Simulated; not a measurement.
## H_i (6-fold void) in MgH2 (Pbcn), charge −1

Aim: the structure, spin and electronic states of H_i (6-fold void) in MgH2 (Pbcn) with charge −1. The model is a cell of 72 host atoms with 1 H put in.

Calculated with an electronic-structure code; plane-wave PAW DFT, PBEsol; relaxation and single points of a defect supercell at fixed charge in a uniform background.

### 1. Set-up

The cell holds 73 atoms: 24 Mg and 49 H. Cell: a = 10.451 Å, b = 7.009 Å, c = 9.789 Å, α = 90.0°, β = 90.0°, γ = 98.6°. It derives from MgH2 (space group Pbcn). Nearest the centre at fractional (0.291, 0.583, 0.375): H73 at 0.00 Å, H25 at 1.93 Å, H35 at 1.93 Å, H19 at 1.96 Å, H16 at 1.96 Å, H13 at 2.02 Å, H59 at 2.02 Å, Mg1 at 2.25 Å. The cell carries charge −1.

Known beforehand: the electronic dielectric constant, (4.23, 4.33, 4.34), and the static one, (11.82, 11.40, 11.83), computed on the host (DFPT, PBEsol).

The cell's shortest repeat is 7.0 Å.

### 2. Geometry, PBEsol

Each atom starts 0.08 Å or so off its site in a random direction. Forces are taken at the zone centre alone. The cell holds 1 electron more than the neutral one, with a uniform background that keeps it neutral on the whole.

Contents of qm1.relax/input.yaml:

```yaml
crystal:
  lattice:
    - [8.95206301, 5.39366889, 0.0]
    - [-4.4760315, 5.39366889, 0.0]
    - [0.0, 0.0, 9.78929046]
  atoms:
    - { symbol: Mg, position: [0.11015604, 0.72031208, 0.375] }
    - { symbol: Mg, position: [0.44348938, 0.38697875, 0.375] }
    - { symbol: Mg, position: [0.77682271, 0.05364542, 0.375] }
    - { symbol: Mg, position: [0.22317729, 0.44635458, 0.125] }
    - { symbol: Mg, position: [0.55651062, 0.11302125, 0.125] }
    - { symbol: Mg, position: [0.88984396, 0.77968792, 0.125] }
    - { symbol: Mg, position: [0.22317729, 0.94635458, 0.125] }
    - { symbol: Mg, position: [0.55651062, 0.61302125, 0.125] }
    - { symbol: Mg, position: [0.88984396, 0.27968792, 0.125] }
    - { symbol: Mg, position: [0.11015604, 0.22031208, 0.375] }
    - { symbol: Mg, position: [0.44348938, 0.88697875, 0.375] }
    - { symbol: Mg, position: [0.77682271, 0.55364542, 0.375] }
    - { symbol: H, position: [0.20797435, 0.68595284, 0.21055013] }
    - { symbol: H, position: [0.54130769, 0.35261951, 0.21055013] }
    - { symbol: H, position: [0.87464102, 0.01928618, 0.21055013] }
    - { symbol: H, position: [0.27868955, 0.32738325, 0.28944987] }
    - { symbol: H, position: [0.61202289, 0.99404992, 0.28944987] }
    - { symbol: H, position: [0.94535622, 0.66071658, 0.28944987] }
    - { symbol: H, position: [0.12535898, 0.48071382, 0.46055013] }
    - { symbol: H, position: [0.45869232, 0.14738049, 0.46055013] }
    - { symbol: H, position: [0.79202565, 0.81404716, 0.46055013] }
    - { symbol: H, position: [0.05464378, 0.83928342, 0.03944987] }
    - { symbol: H, position: [0.38797711, 0.50595008, 0.03944987] }
    - { symbol: H, position: [0.72131045, 0.17261675, 0.03944987] }
    - { symbol: H, position: [0.27868955, 0.82738325, 0.46055013] }
    - { symbol: H, position: [0.61202289, 0.49404992, 0.46055013] }
    - { symbol: H, position: [0.94535622, 0.16071658, 0.46055013] }
    - { symbol: H, position: [0.20797435, 0.18595284, 0.03944987] }
    - { symbol: H, position: [0.54130769, 0.85261951, 0.03944987] }
    - { symbol: H, position: [0.87464102, 0.51928618, 0.03944987] }
    - { symbol: H, position: [0.05464378, 0.33928342, 0.21055013] }
    - { symbol: H, position: [0.38797711, 0.00595008, 0.21055013] }
    - { symbol: H, position: [0.72131045, 0.67261675, 0.21055013] }
    - { symbol: H, position: [0.12535898, 0.98071382, 0.28944987] }
    - { symbol: H, position: [0.45869232, 0.64738049, 0.28944987] }
    - { symbol: H, position: [0.79202565, 0.31404716, 0.28944987] }
    - { symbol: Mg, position: [0.11015604, 0.72031208, 0.875] }
    - { symbol: Mg, position: [0.44348938, 0.38697875, 0.875] }
    - { symbol: Mg, position: [0.77682271, 0.05364542, 0.875] }
    - { symbol: Mg, position: [0.22317729, 0.44635458, 0.625] }
    - { symbol: Mg, position: [0.55651062, 0.11302125, 0.625] }
    - { symbol: Mg, position: [0.88984396, 0.77968792, 0.625] }
    - { symbol: Mg, position: [0.22317729, 0.94635458, 0.625] }
    - { symbol: Mg, position: [0.55651062, 0.61302125, 0.625] }
    - { symbol: Mg, position: [0.88984396, 0.27968792, 0.625] }
    - { symbol: Mg, position: [0.11015604, 0.22031208, 0.875] }
    - { symbol: Mg, position: [0.44348938, 0.88697875, 0.875] }
    - { symbol: Mg, position: [0.77682271, 0.55364542, 0.875] }
    - { symbol: H, position: [0.20797435, 0.68595284, 0.71055013] }
    - { symbol: H, position: [0.54130769, 0.35261951, 0.71055013] }
    - { symbol: H, position: [0.87464102, 0.01928618, 0.71055013] }
    - { symbol: H, position: [0.27868955, 0.32738325, 0.78944987] }
    - { symbol: H, position: [0.61202289, 0.99404992, 0.78944987] }
    - { symbol: H, position: [0.94535622, 0.66071658, 0.78944987] }
    - { symbol: H, position: [0.12535898, 0.48071382, 0.96055013] }
    - { symbol: H, position: [0.45869232, 0.14738049, 0.96055013] }
    - { symbol: H, position: [0.79202565, 0.81404716, 0.96055013] }
    - { symbol: H, position: [0.05464378, 0.83928342, 0.53944987] }
    - { symbol: H, position: [0.38797711, 0.50595008, 0.53944987] }
    - { symbol: H, position: [0.72131045, 0.17261675, 0.53944987] }
    - { symbol: H, position: [0.27868955, 0.82738325, 0.96055013] }
    - { symbol: H, position: [0.61202289, 0.49404992, 0.96055013] }
    - { symbol: H, position: [0.94535622, 0.16071658, 0.96055013] }
    - { symbol: H, position: [0.20797435, 0.18595284, 0.53944987] }
    - { symbol: H, position: [0.54130769, 0.85261951, 0.53944987] }
    - { symbol: H, position: [0.87464102, 0.51928618, 0.53944987] }
    - { symbol: H, position: [0.05464378, 0.33928342, 0.71055013] }
    - { symbol: H, position: [0.38797711, 0.00595008, 0.71055013] }
    - { symbol: H, position: [0.72131045, 0.67261675, 0.71055013] }
    - { symbol: H, position: [0.12535898, 0.98071382, 0.78944987] }
    - { symbol: H, position: [0.45869232, 0.64738049, 0.78944987] }
    - { symbol: H, position: [0.79202565, 0.31404716, 0.78944987] }
    - { symbol: H, position: [0.29144, 0.582881, 0.375] }
  host:
    repeats: [1, 1, 2]
    atoms:
      - { symbol: Mg, position: [0.11015604, 0.72031208, 0.75] }
      - { symbol: Mg, position: [0.44348938, 0.38697875, 0.75] }
      # ... 34 more atoms of the perfect host
total_charge: -1
basis:
  ecutwfc: 420
  xc_grid: 2
hamiltonian:
  xc: pbesol
kpoints:
  mp_grid: { grid: [1, 1, 1] }
scf:
  occupations: { method: fixed }
  max_iter: 60
output:
  forces: true
  charged_corrections:
    epsilon: [4.23, 4.33, 4.34]
    static_epsilon: [11.82, 11.4, 11.83]
    defect_position: [0.29144, 0.582881, 0.375]
relax:
  f_tol: 0.02
  max_steps: 80
  random_displacement: { amplitude: 0.08, seed: 5339 }
checkpoint:
  write: "../qm1.relax.run"
  compress: false
  write_wavefunctions: true
  write_every: 100000
```

The run is started by

```bash
dft run input.yaml --threads 2 --pin off --max-ram 3768MiB --backend cpu --events-out ev --progress --plain --runs-dir out
```

Numbers of over 12 decimals in the logs are rounded to 6 here.

The program printed:

```text
[... repeated set-up lines and file paths are left out, and long positions are rounded to six places ...]
Engine: dft, aarch64-unknown-linux-gnu
Pseudopotentials: kind: paw
Pseudopotential: Mg, paw, valence charge 10, recommended cutoff 420 eV (normal), Mg.paw
Pseudopotential: H, paw, valence charge 1, recommended cutoff 420 eV (normal), H.paw
Functional definition: PBEsol
  exchange = pbesol_x
  correlation = pbesol_c
Crystal: 73 atoms, lattice volume = 709.006 Å³
Basis set: ecut = 420 eV, 13899 PW (Γ), exchange–correlation on 144×96×144 points (8 copies of the dense FFT grid, shifted against one another)
Bands: 218, of which v1, the nominal top of the filled ones, is band 145 counted from 1 (144 counted from 0)
Symmetry: 1 space group operations
k-points: 1
Non-local potential: Mg, projectors of the file, l = 0: 3, l = 1: 2, l = 2: 1
Non-local potential: H, projectors of the file, l = 0: 2, l = 1: 1
PAW form: soft (Blöchl's): semilocal exchange-correlation on the pseudo side does not see the compensation charge
PAW frozen core: Mg, regenerated for the run's functional, and the local potential with it (the file was generated under x = pbe(κ = 0.804, μ = 0.219515), c = pbe(β = 0.066725))
PAW one-centre angular grid: Mg, 110 points (default); XC on 64 Gauss nodes
PAW one-centre angular grid: H, 110 points (default); XC on 64 Gauss nodes
Initial density: superposition of atomic densities (neutral atoms scaled as one to the charged cell's electrons: chi_scale 0, normalization atom), corrected by the library's trained network
Initial wavefunctions: pseudopotential atomic-orbital guess
Functional: x = pbesol(κ = 0.804, μ = 0.123457), c = pbesol(β = 0.046)
SCF iter   1: F=—  HF=-46663.709756 eV  |F-HF|=—  |Δ(HF+E_count)|=         —  Δρ=1.51e-2  dr2=1.94e0  ethr=1.77e-3  ⟨swp⟩=6.0  Hψ=610  notcnv=0  defer=71
preconditioner: auto → Resta (q_TF=auto, 2.351 Å⁻¹)  ε∞=2.6  [insulator: Δε(μ)=1.764 eV  Ē_g=10.987 eV  n_scr=156 (ndim 8)  ℏωp=13.8 eV  f_vac=0.000  ε∞_Penn≈2.6]
SCF iter   2: F=—  HF=-46663.140840 eV  |F-HF|=—  |Δ(HF+E_count)|=   5.69e-1  Δρ=6.36e-3  dr2=2.37e-1  ethr=6.68e-4  ⟨swp⟩=3.0  Hψ=230  notcnv=0  defer=71
SCF iter   3: F=—  HF=-46663.081229 eV  |F-HF|=—  |Δ(HF+E_count)|=   5.96e-2  Δρ=1.88e-3  dr2=2.70e-2  ethr=8.16e-5  ⟨swp⟩=3.0  Hψ=349  notcnv=0  defer=71
SCF iter   4: F=—  HF=-46663.077145 eV  |F-HF|=—  |Δ(HF+E_count)|=   4.08e-3  Δρ=2.93e-4  dr2=7.33e-4  ethr=9.32e-6  ⟨swp⟩=2.0  Hψ=200  notcnv=0  defer=71
SCF iter   5: F=—  HF=-46663.077520 eV  |F-HF|=—  |Δ(HF+E_count)|=   3.75e-4  Δρ=8.82e-5  dr2=4.82e-5  ethr=2.53e-7  ⟨swp⟩=2.0  Hψ=237  notcnv=0  defer=71
SCF iter   6: F=-46663.077541 eV  HF=-46663.077541 eV  |F-HF|=3.77e-7  |Δ(HF+E_count)|=   2.09e-5  Δρ=1.40e-5  dr2=2.49e-6  ethr=3.45e-9  ⟨swp⟩=6.0  Hψ=551  notcnv=0
SCF 1 converged in 6 iterations: F = -46663.077541 eV  dr2 = 2.49e-6
  greatest PAW one-centre occupation: 1.000 electrons in one spin orbital (limit 2), on the Mg atom at site 42 (counted from 0), in its partial waves of l = 0
relax step   1: F+E_penalty+E_count = -46663.07754059 eV  Δ(F+E_penalty+E_count) = +0.000e0 eV  max|allowed force component| = 1.025e0 eV/Å  Δτ_max = 0.0000 Å  (6 SCF iters, dr2 threshold 1.00e-5 eV, accepted)
[... the SCF cycles and remarks between the steps are left out from here to the last step ...]
relax step   2: F+E_penalty+E_count = -46664.81389036 eV  Δ(F+E_penalty+E_count) = -1.736e0 eV  max|allowed force component| = 4.048e-1 eV/Å  Δτ_max = 0.1949 Å  (5 SCF iters, dr2 threshold 6.56e-5 eV, accepted)
relax step   3: F+E_penalty+E_count = -46665.25058190 eV  Δ(F+E_penalty+E_count) = -4.367e-1 eV  max|allowed force component| = 2.078e-1 eV/Å  Δτ_max = 0.1950 Å  (5 SCF iters, dr2 threshold 1.02e-5 eV, accepted)
relax step   4: F+E_penalty+E_count = -46665.37366272 eV  Δ(F+E_penalty+E_count) = -1.231e-1 eV  max|allowed force component| = 8.451e-2 eV/Å  Δτ_max = 0.2000 Å  (5 SCF iters, dr2 threshold 6.74e-6 eV, accepted)
relax step   5: F+E_penalty+E_count = -46665.44518775 eV  Δ(F+E_penalty+E_count) = -7.153e-2 eV  max|allowed force component| = 1.107e-1 eV/Å  Δτ_max = 0.2000 Å  (5 SCF iters, dr2 threshold 1.18e-6 eV, accepted)
relax step   6: F+E_penalty+E_count = -46665.46760238 eV  Δ(F+E_penalty+E_count) = -2.241e-2 eV  max|allowed force component| = 1.580e-1 eV/Å  Δτ_max = 0.1724 Å  (5 SCF iters, dr2 threshold 2.03e-6 eV, accepted)
relax step   7: F+E_penalty+E_count = -46665.53432822 eV  Δ(F+E_penalty+E_count) = -6.673e-2 eV  max|allowed force component| = 4.149e-2 eV/Å  Δτ_max = 0.2000 Å  (5 SCF iters, dr2 threshold 2.50e-5 eV, accepted)
relax step   8: F+E_penalty+E_count = -46665.53866354 eV  Δ(F+E_penalty+E_count) = -4.335e-3 eV  max|allowed force component| = 1.112e-2 eV/Å  Δτ_max = 0.0527 Å  (5 SCF iters, accepted)
SCF iter   1: F=—  HF=-46665.540061 eV  |F-HF|=—  |Δ(HF+E_count)|=         —  Δρ=8.00e-4  dr2=3.39e-3  ethr=1.14e-5  ⟨swp⟩=5.0  Hψ=329  notcnv=0  defer=71
SCF iter   2: F=—  HF=-46665.539390 eV  |F-HF|=—  |Δ(HF+E_count)|=   6.72e-4  Δρ=4.34e-4  dr2=1.05e-3  ethr=1.17e-6  ⟨swp⟩=2.0  Hψ=227  notcnv=0  defer=71
SCF iter   3: F=—  HF=-46665.539123 eV  |F-HF|=—  |Δ(HF+E_count)|=   2.67e-4  Δρ=2.45e-5  dr2=2.71e-6  ethr=3.63e-7  ⟨swp⟩=2.0  Hψ=198  notcnv=0  defer=69
SCF iter   4: F=—  HF=-46665.539281 eV  |F-HF|=—  |Δ(HF+E_count)|=   1.58e-4  Δρ=5.18e-6  dr2=1.39e-7  ethr=3.45e-11  ⟨swp⟩=4.0  Hψ=657  notcnv=0
SCF iter   5: F=-46665.539281 eV  HF=-46665.539281 eV  |F-HF|=9.90e-10  |Δ(HF+E_count)|=   6.90e-8  Δρ=7.74e-7  dr2=3.65e-9  ethr=3.45e-11  ⟨swp⟩=3.0  Hψ=512  notcnv=0
SCF 9 converged in 5 iterations: F = -46665.539281 eV  dr2 = 3.65e-9
relax step   9: F+E_penalty+E_count = -46665.53928072 eV  Δ(F+E_penalty+E_count) = -6.172e-4 eV  max|allowed force component| = 1.153e-2 eV/Å  Δτ_max = 0.0272 Å  (5 SCF iters, accepted)
NSCF: frozen V_eff on 1 k-points
the band table was solved once a step of the walk had ended and its energy, with any forces and stress, was formed, with the checks that follow a solve (1026 applications of the Hamiltonian). They found nothing against the state; [...]
SCF converged after 5 iterations
Free energy (F): -46665.539281 eV
Harris-Foulkes:  -46665.539281 eV  (|F-HF|=9.90e-10)
Internal energy: -46665.539281 eV  (E = F + TS)
E sigma→0 (E₀):  -46665.539281 eV
Fermi energy:    3.074683 eV
--- Per-component energies (eV) ---
  E_band       = -8899.428859
  E_kinetic    = 2498.287013
  E_local      = -40820.963727  (includes V_loc(G=0)·N_el)
  E_nonlocal   = 2368.613093
  E_hartree    = 14597.617598
  E_xc         = -1137.642149
  E_vxc        = -1478.843715  (∫ρ·V_xc dr)
  E_paw        = -6767.237788  (= ΣΔE_a)
  E_vpaw       = -661.697473  (= ΣTr[D̂ρ^β])
  E_aug_tail   = -0.059768  (compensation charges beyond the density's cutoff)
  E_ewald      = -17405.566248
  E_core_change = 1.412694  (= ΣΔE_core)
  E_smearing   = -0.000000  (= −TS)
  E_closure    = -0.000000  (closes the sum)
  E_deformation_potential = -10.391709  (in the stress; not in F)
  Σ components = -46665.539281   (vs F -46665.539281, Δ=0.00e0)
--- Forces (eV/Å), atoms counted from 1 ---
  atom   1  Mg    -0.00319028    -0.00043217    -0.00225438
  atom   2  Mg     0.01153166     0.00055387    -0.00246595
  [... 8 atoms left out ...]
  atom  11  Mg     0.00303479    -0.00377512    -0.00032047
  [... 1 atom left out ...]
  atom  13  H     -0.00397041    -0.00083222    -0.00034343
  [... 2 atoms left out ...]
  atom  16  H      0.00131121     0.00131793     0.00100221
  [... 2 atoms left out ...]
  atom  19  H      0.00538795     0.00298294     0.00645573
  [... 5 atoms left out ...]
  atom  25  H     -0.00351225     0.00008451    -0.00652183
  [... 9 atoms left out ...]
  atom  35  H      0.00555466    -0.00067843    -0.00197060
  [... 23 atoms left out ...]
  atom  59  H     -0.00914904    -0.00185565    -0.00920702
  [... 13 atoms left out ...]
  atom  73  H     -0.00174369     0.00277792    -0.00473033
  max |Σ_I F_I| component: 8.96e-6 eV/Å
--- Charged-cell corrections in eV (Makov–Payne, q = -1.000 e, ε = [11.820, 11.400, 11.830]) ---
  F (periodic)     = -46665.539281  (uncorrected; the corrections below are reported, never added to it)
  E_corr1          = +0.187454  (monopole, q²α_M/2ε̄L, of the cell on which ε is isotropic)
  F Makov-Payne    = -46665.351827  (F + E_corr1; no measured alignment; for a localised charge, not one spread in a band: unchecked)
  no potential alignment in this run, which stands beside a crystal: run the host's input off dft write-host-input, and read the two finished runs by dft place-levels (neither reads a slab, a wire or a sheet, whose cell leaves a vacuum)
--- Band table (eV) ---
  k-point 0: bands = ["-71.1964", "-71.1904", "-71.1664", "-71.1403", [... 210 left out ...] "13.0848", "13.3647", "13.4199", "13.6277"]
--- Relaxed structure (9 steps of the walk, 9 accepted, 0 SCFs on fresh bases) ---
  F+E_penalty+E_count = -46665.53928072 eV   max|allowed force component| = 1.153e-2 eV/Å
  atoms:
    - { symbol: Mg, position: [0.120439, 0.712598, 0.380976] }
    - { symbol: Mg, position: [0.435365, 0.393139, 0.383697] }
    [... 8 atoms left out ...]
    - { symbol: Mg, position: [0.426805, 0.867528, 0.379661] }
    [... 1 atom left out ...]
    - { symbol: H, position: [0.206338, 0.684017, 0.209559] }
    [... 2 atoms left out ...]
    - { symbol: H, position: [0.275575, 0.311022, 0.286607] }
    [... 2 atoms left out ...]
    - { symbol: H, position: [0.076176, 0.465202, 0.468399] }
    [... 5 atoms left out ...]
    - { symbol: H, position: [0.263203, 0.925466, 0.441540] }
    [... 9 atoms left out ...]
    - { symbol: H, position: [0.467997, 0.643062, 0.287115] }
    [... 23 atoms left out ...]
    - { symbol: H, position: [0.412742, 0.424673, 0.579392] }
    [... 13 atoms left out ...]
    - { symbol: H, position: [0.297949, 0.607347, 0.443374] }
```

It took 35 s on 2 threads of Arm Neoverse V2, shared host; peak memory 0.75 GiB.

Relaxation path:

| step | energy less that of the first step (eV) | largest force component (eV/Å) |
| --- | --- | --- |
| 1 | 0.0000 | 1.0247 |
| 2 | -1.7363 | 0.4048 |
| 3 | -2.1730 | 0.2078 |
| 4 | -2.2961 | 0.0845 |
| 5 | -2.3676 | 0.1107 |
| 6 | -2.3901 | 0.1580 |
| 7 | -2.4568 | 0.0415 |
| 8 | -2.4611 | 0.0111 |
| 9 | -2.4617 | 0.0115 |

The atoms that moved most (Å, from the sites as typed, ahead of the random displacement, the mean shift of all atoms taken out):

| atom | dx | dy | dz | length |
| --- | --- | --- | --- | --- |
| H59 | 0.584 | -0.302 | 0.382 | 0.760 |
| H25 | -0.579 | 0.448 | -0.195 | 0.758 |
| H73 | -0.053 | 0.170 | 0.660 | 0.684 |
| H19 | -0.372 | -0.346 | 0.068 | 0.513 |
| H50 | 0.258 | 0.145 | 0.158 | 0.336 |
| H64 | -0.226 | 0.026 | 0.001 | 0.228 |
| H34 | -0.135 | -0.123 | -0.131 | 0.225 |
| Mg40 | -0.013 | 0.143 | -0.159 | 0.214 |

The largest force component ends at 0.0115 eV/Å, within the tolerance of 0.02 eV/Å. The energy fell by 2.46 eV, counted from the randomly displaced start.

Neighbours of H73 at the end:

| atom | distance (Å) |
| --- | --- |
| Mg40 | 1.983 |
| Mg1 | 2.184 |
| Mg11 | 2.189 |
| Mg2 | 2.303 |
| H59 | 2.305 |
| H25 | 2.312 |
| H35 | 2.330 |
| H19 | 2.394 |

[end of part 1 of 2]

[Logs are printed without paths, hosts, clocks, repeated set-up lines and the standing remarks that a program may print on its own settings, such as how far it seeks lower states.]

[Hosts, paths, dates, database ids (printed as entryN), source tags and the programs' standing remarks are cut or masked in the printed files.]

[A defect's name tells the site on which it was built; relaxed atoms can leave that site.]

[For some hosts the program warned that the k-mesh of the response run may be too coarse for force constants and the static dielectric constant; such warnings are not shown here.]
